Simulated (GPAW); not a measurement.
# O K edge of the forms of NaHO

Can the O K edge tell the forms of NaHO apart?

Each spectrum comes from a core-hole supercell calculation (GPAW, LDA, full core hole (charged cell), supercells with 6.3 to 6.6 Å between holes, Gaussian full width 0.9 eV up to 4 eV, rising linearly to 3.5 eV at 25 eV). Logs are left out.

### Step 1. The absorbers

| crystal | absorber's surroundings | own zero (eV) | rising edge (eV) | first and strongest maxima up to 24 eV above its own zero, eV (height) |
| --- | --- | --- | --- | --- |
| NaHO (P2_1) | 1 H at 0.97 Å, 3 Na at 2.30 to 2.38 Å and 2 Na at 2.46 to 2.49 Å (6-fold, site symmetry 1) | 526.4 | 527.5 | 1.5 eV (0.88), 4.0 eV (2.36), 5.5 eV (2.20), 13.2 eV (0.96) and 20.1 eV (1.09) |
| NaHO (Cmcm) | 1 H at 0.97 Å, 1 Na at 2.28 Å and 4 Na at 2.40 Å (distorted octahedral, site symmetry m2m) | 526.0 | 526.4 | 1.0 eV (1.56), 4.7 eV (1.63), 6.4 eV (1.74) and 13.7 eV (1.30) |

Volume per atom: 9.66 Å³ (P2_1) and 10.26 Å³ (Cmcm).

The rising edge is the photon energy at which the scaled intensity first reaches 0.6 (total-energy differences plus the lowest empty eigenvalue of the charged cell, less 8.8 eV, the free-atom term for the hole's spin); it carries a common error. In the free atom LDA prices this hole about 4 eV below PBE, which is itself good to a few eV.

### Step 2. The spectra

Energy from 526.0 eV, the lowest zero; each curve has a mean of 1 over its first 20 eV:

```tsv
E (eV)	NaHO P2_1	NaHO Cmcm
-2.00	0.00	0.00
-1.25	0.00	0.00
-0.50	0.00	0.01
0.25	0.02	0.40
1.00	0.26	1.56
1.75	0.84	0.51
2.50	0.68	1.02
3.25	1.49	0.99
4.00	2.00	1.34
4.75	2.24	1.62
5.50	2.07	1.41
6.25	2.15	1.71
7.00	1.58	1.46
7.75	1.03	0.97
8.50	0.69	0.58
9.25	0.55	0.40
10.00	0.51	0.50
10.75	0.58	0.73
11.50	0.68	0.80
12.25	0.76	0.91
13.00	0.89	1.17
13.75	0.95	1.30
14.50	0.85	1.14
15.25	0.72	0.91
16.00	0.66	0.80
16.75	0.64	0.81
17.50	0.66	0.88
18.25	0.76	0.96
19.00	0.91	0.99
19.75	1.04	0.97
20.50	1.08	0.92
21.25	1.05	0.87
22.00	0.96	0.81
22.75	0.88	0.73
23.50	0.82	0.65
24.25	0.78	0.58
25.00	0.75	0.53
25.75	0.71	0.49
26.50	0.65	0.47
27.25	0.59	0.45
28.00	0.53	0.44
28.75	0.50	0.44
29.50	0.50	0.46
30.25	0.52	0.48
31.00	0.56	0.51
31.75	0.60	0.53
```

### Step 3. Reading

After the best relative shift (up to 4 eV allowed) the shapes differ by 34 % r.m.s. (of the curve's own r.m.s. level). Between 0 and 20 eV on the axis shown, they part most near 1.0 eV, where NaHO (Cmcm) is higher by 1.3. The rising edges span 1.1 eV, lowest for NaHO (Cmcm). The computed edges of the forms differ. How much of a difference is left by the finite cells wasn't tested for these crystals. A K edge sees empty p states on the absorber.

 Lifetime broadening is put in by hand, and intensities beyond about 20 eV depend on it. Meshes are coarse enough for small ripples in NaHO (P2_1) and NaHO (Cmcm). Some cells keep the holes under 6.5 Å apart, so shapes are probably not fully converged. The structures are entries of the Materials Project (computed), used as given.

Wall times in the study that this comes from, which may hold more runs than are used here (GPAW, LDA, NaHO, cutoff 500 eV), on shared hosts:

| run | atoms | k-mesh | spectrum's k-mesh | empty bands | core hole | hardware | wall time |
| --- | --- | --- | --- | --- | --- | --- | --- |
| SCF | 6 | 8×8×7 | – | – | – | 4 MPI ranks of Arm Neoverse V1 | 31 s |
| SCF | 24 | 3×3×3 | – | – | – | 4 MPI ranks of Arm Neoverse V1 | 52 s |
| core-level spectrum | 24 | 3×3×3 | 4×4×4 | 149 | FCH | 4 MPI ranks of Arm Neoverse V1 | 5.7 min |
| SCF | 6 | 8×7×5 | – | – | – | 4 MPI ranks of Arm Neoverse V2 | 20 s |
| SCF | 24 | 3×3×3 | – | – | – | 4 MPI ranks of Arm Neoverse V2 | 47 s |
| core-level spectrum | 24 | 3×3×3 | 4×4×3 | 141 | FCH | 4 MPI ranks of Arm Neoverse V2 | 4.6 min |

[Logs are printed without paths, hosts, clocks, repeated set-up lines and the standing remarks that a program may print on its own settings, such as how far it seeks lower states.]

[Hosts, paths, dates, database ids (printed as entryN), source tags and the programs' standing remarks are cut or masked in the printed files.]
